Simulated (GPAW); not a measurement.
# Cost against accuracy in the optics of CaSe

Aim: to see which settings the spectrum of CaSe depends on, and what each costs. The cell comes from an older database entry, whose edges can differ from later determinations, mostly by under a per cent.

Calculated with GPAW 26.7.0; DFT, PBE, plane-wave PAW (GPAW data sets), scalar-relativistic, RPA, optical limit.

This is a report of a sequence of runs, with most program output left out.

The database entry behind the starting cell differs from later determinations by our own check (0.1 to 0.3 % short, probably kX units), so it need not match the best structure at ambient conditions.

## 1. Starting point

Symmetry: Fm-3m, No. 225, cubic system. The conventional cell has a = 5.912 Å, b = 5.912 Å, c = 5.912 Å, α = 90.00°, β = 90.00°, γ = 90.00°. Se has 6 Ca at 2.96 Å nearest. Ca has 6 Se at 2.96 Å nearest. Farther neighbours and most contacts between anions are not listed.

Structure file:

```cif
data_structure
_symmetry_space_group_name_H-M 'Fm-3m'
_symmetry_Int_Tables_number 225
_cell_length_a 5.9120
_cell_length_b 5.9120
_cell_length_c 5.9120
_cell_angle_alpha 90.000
_cell_angle_beta 90.000
_cell_angle_gamma 90.000
_cell_volume 206.63
loop_
_atom_site_label
_atom_site_type_symbol
_atom_site_symmetry_multiplicity
_atom_site_Wyckoff_symbol
_atom_site_fract_x
_atom_site_fract_y
_atom_site_fract_z
_atom_site_occupancy
Se1 Se 4 b 0.50000 0.00000 0.00000 1
Ca1 Ca 4 a 0.00000 0.00000 0.00000 1
```

## 2. Ground state

First the ground state: is it a metal or has it a gap?

This step: DFT, PBE, plane-wave PAW (GPAW data sets), scalar-relativistic, ground state (GPAW 26.7.0).

File gs.py:

```python
from ase import Atoms
from ase.dft.bandgap import bandgap
from gpaw import GPAW, PW, FermiDirac

atoms = Atoms(['Se', 'Ca'],
              cell=[[0.000000000000, 2.956000000000, 2.956000000000],
                    [2.956000000000, 0.000000000000, 2.956000000000],
                    [2.956000000000, 2.956000000000, 0.000000000000]],
              scaled_positions=[[0.500000000000, 0.500000000000, 0.500000000000],
                                [0.000000000000, 0.000000000000, 0.000000000000]],
              pbc=[True, True, True])
atoms.calc = GPAW(mode=PW(500), xc='PBE', kpts={'size': (7, 7, 7), 'gamma': True},
                  occupations=FermiDirac(0.05), maxiter=150, txt='gs.txt')
print('energy (eV)', atoms.get_potential_energy())
print('Fermi level (eV)', atoms.calc.get_fermi_level())
print('valence electrons', atoms.calc.get_number_of_electrons())
print('gap (eV)', bandgap(atoms.calc, output=None)[0])
print('direct gap (eV)', bandgap(atoms.calc, direct=True, output=None)[0])
atoms.calc.write('gs.gpw')
```

The run is started by

```sh
$ OMP_NUM_THREADS=1 python gs.py
```

It took 7.8 s on 1 thread of Arm Neoverse V1, shared host; peak memory 0.14 GiB.

Read-outs, printed or worked out from the files:

- energy: -9.562 eV
- Fermi energy: 5.837 eV
- gap on the k-mesh: 2.548 eV
- direct gap on the mesh: 3.363 eV
- electrons: 16

There is a gap, 2.55 eV on this mesh (points off the mesh can give less), so no carriers' term is needed.

## 3. Bands for the response

The response needs many more empty bands than the density does.

This step: DFT, PBE, plane-wave PAW (GPAW data sets), scalar-relativistic, bands at fixed density (GPAW 26.7.0).

File nscf.py:

```python
from ase.dft.bandgap import bandgap
from gpaw import GPAW, FermiDirac

calc = GPAW('gs.gpw').fixed_density(kpts={'size': (10, 10, 10), 'gamma': True}, nbands=41, convergence={'bands': 35},
                                    occupations=FermiDirac(0.001), txt='nscf.txt')
print('gap (eV)', bandgap(calc, output=None)[0])
print('direct gap (eV)', bandgap(calc, direct=True, output=None)[0])
print('top band over the Fermi level (eV)', min(calc.get_eigenvalues(kpt=k)[34] for k in range(len(calc.get_ibz_k_points()))) - calc.get_fermi_level())
calc.write('full.gpw', mode='all')
```

The run is started by

```sh
$ OMP_NUM_THREADS=1 python nscf.py
```

The job ended after 77 s (1 thread; peak memory 0.19 GiB).

This step gave:

* gap on the k-mesh: 2.045 eV
* direct gap on the mesh: 2.982 eV

## 4. Dielectric function, RPA

Local fields let the induced charge screen the field inside the cell, which as a rule lowers ε, most along directions where the density is uneven.

This step: DFT, PBE, plane-wave PAW (GPAW data sets), scalar-relativistic, RPA, optical limit (GPAW 26.7.0).

File df.py:

```python
from gpaw.response.df import DielectricFunction

df = DielectricFunction('full.gpw', frequencies={'type': 'nonlinear', 'domega0': 0.03, 'omega2': 8},
                        ecut=60,
                        eta=0.1,
                        nbands=35,
                        txt='df.txt')
for direction in ['x']:
    df.get_dielectric_function(xc='RPA', direction=direction, filename=f'df_{direction}.csv')
```

The run is started by

```sh
$ OMP_NUM_THREADS=1 python df.py
```

The job ended after 12 s (1 thread; peak memory 0.28 GiB).

Read-outs, printed or worked out from the files:

- electronic dielectric constant ε∞, mean over x, y and z (by symmetry where fewer were run): 5.156
- main peak of Im epsilon, first axis: 4.583 eV
- centre of weight of the strongest loss peak in the window: 14.66 eV

The Im ε, E ∥ x has structure finer than the step of the table below, so its rows give means over 0.5 eV, whole bins alone (the curve runs from 0 to 21.9 eV). Peaks (eV: height): 4.56: 6.83, 5.17: 6.73, 5.51: 6.79, 6.28: 6.78, 6.99: 6.13, 11.63: 2.59.

Values under the direct gap are tails of Lorentzian lines. Table of Im ε, E ∥ x by photon energy; means over each step:

| photon energy (eV) | Im ε, E ∥ x |
| --- | --- |
| 0.5 | 0.0152 |
| 1.0 | 0.0331 |
| 1.5 | 0.0580 |
| 2.0 | 0.101 |
| 2.5 | 0.218 |
| 3.0 | 1.17 |
| 3.5 | 3.31 |
| 4.0 | 5.20 |
| 4.5 | 6.03 |
| 5.0 | 5.89 |
| 5.5 | 6.35 |
| 6.0 | 5.92 |
| 6.5 | 5.92 |
| 7.0 | 5.75 |
| 7.5 | 5.34 |
| 8.0 | 3.52 |
| 8.5 | 3.20 |
| 9.0 | 2.00 |
| 9.5 | 1.37 |
| 10.0 | 1.69 |
| 10.5 | 1.60 |
| 11.0 | 1.65 |
| 11.5 | 2.20 |
| 12.0 | 1.53 |
| 12.5 | 1.13 |
| 13.0 | 0.881 |
| 13.5 | 0.724 |
| 14.0 | 0.653 |
| 14.5 | 0.603 |
| 15.0 | 0.495 |
| 15.5 | 0.588 |
| 16.0 | 0.485 |
| 16.5 | 0.440 |
| 17.0 | 0.616 |
| 17.5 | 0.571 |
| 18.0 | 0.507 |
| 18.5 | 0.402 |
| 19.0 | 0.466 |
| 19.5 | 0.350 |
| 20.0 | 0.261 |
| 20.5 | 0.300 |
| 21.0 | 0.318 |
| 21.5 | 0.267 |

## 5. ALDA kernel

The adiabatic LDA kernel adds short-range exchange and correlation to the response; in crystals it binds no excitons.

This step: DFT, PBE, plane-wave PAW (GPAW data sets), scalar-relativistic, linear-response TDDFT with the ALDA kernel, optical limit (GPAW 26.7.0).

Edit df.py of step 4 so:

```diff
@@ -8,2 +8,2 @@
 for direction in ['x']:
-    df.get_dielectric_function(xc='RPA', direction=direction, filename=f'df_{direction}.csv')
+    df.get_dielectric_function(xc='ALDA', direction=direction, filename=f'df_{direction}.csv')
```

The run is started by

```sh
$ OMP_NUM_THREADS=1 python df.py
```

Run time: 13 s. Hardware: 1 thread; peak memory 0.56 GiB.

Read-outs, printed or worked out from the files:

| Quantity | Value |
| --- | --- |
| electronic dielectric constant ε∞, mean over x, y and z (by symmetry where fewer were run) | 5.574 |
| main peak of Im epsilon, first axis | 5.484 eV |
| centre of weight of the strongest loss peak in the window | 15.34 eV |

The Im ε has structure finer than the step of the table below, so its rows give means over 1 eV, whole bins alone (the curve runs from 0 to 21.9 eV). Peaks (eV: height): base run 4.6: 6.83, 5.2: 6.73, 5.5: 6.79, 6.3: 6.78, 7.0: 6.13, 11.6: 2.59; ALDA kernel 4.6: 7.89, 5.1: 7.79, 5.5: 7.95, 6.3: 7.88, 6.9: 6.91, 11.6: 2.63.

The runs together. Table of Im ε by photon energy; means over each step:

| photon energy (eV) | base run | ALDA kernel |
| --- | --- | --- |
| 1 | 0.0339 | 0.0386 |
| 2 | 0.108 | 0.124 |
| 3 | 1.38 | 1.59 |
| 4 | 4.92 | 5.68 |
| 5 | 6.10 | 7.06 |
| 6 | 6.13 | 7.09 |
| 7 | 5.77 | 6.31 |
| 8 | 3.81 | 3.69 |
| 9 | 2.08 | 1.84 |
| 10 | 1.58 | 1.55 |
| 11 | 1.74 | 1.86 |
| 12 | 1.68 | 1.58 |
| 13 | 0.888 | 0.848 |
| 14 | 0.662 | 0.680 |
| 15 | 0.522 | 0.528 |
| 16 | 0.501 | 0.506 |
| 17 | 0.568 | 0.588 |
| 18 | 0.485 | 0.454 |
| 19 | 0.436 | 0.402 |
| 20 | 0.277 | 0.264 |
| 21 | 0.305 | 0.294 |

ε∞ goes from 5.16 to 5.57, the main peak, at 4.58 eV before, now lies at 5.48 eV (another peak of like height takes the lead) and the centre of weight of the strongest loss peak goes from 14.7 to 15.3 eV, at about the same cost with the bands' step included (this step alone took 13 s, against 12 s).

## 6. Outcome

```json
{"electronic dielectric constant ε∞, mean over x, y and z (by symmetry where fewer were run) (RPA)": "5.16", "main peak of Im epsilon, first axis": "4.58 eV", "centre of weight of the strongest loss peak in the window, first axis": "14.7 eV"}
```

What this shows: ε∞ moves in “ALDA kernel” (+8 %). On the mesh the gap is 2.04 eV and the least direct gap 2.98 eV, so on this mesh the band edges lie at different points. In the base spectrum excitons and phonon-assisted transitions are missing; PBE gaps are as a rule too small, which pulls the onset down and ε∞ up. The sum runs over mesh points, so small or evenly spaced maxima can still be ripples of the mesh.

[Machine, clock and banner lines and Python warnings are left out of the logs.]

[Logs are printed without paths, hosts, clocks, repeated set-up lines and the standing remarks that a program may print on its own settings, such as how far it seeks lower states.]

[Hosts, paths, dates, database ids (printed as entryN), source tags and the programs' standing remarks are cut or masked in the printed files.]
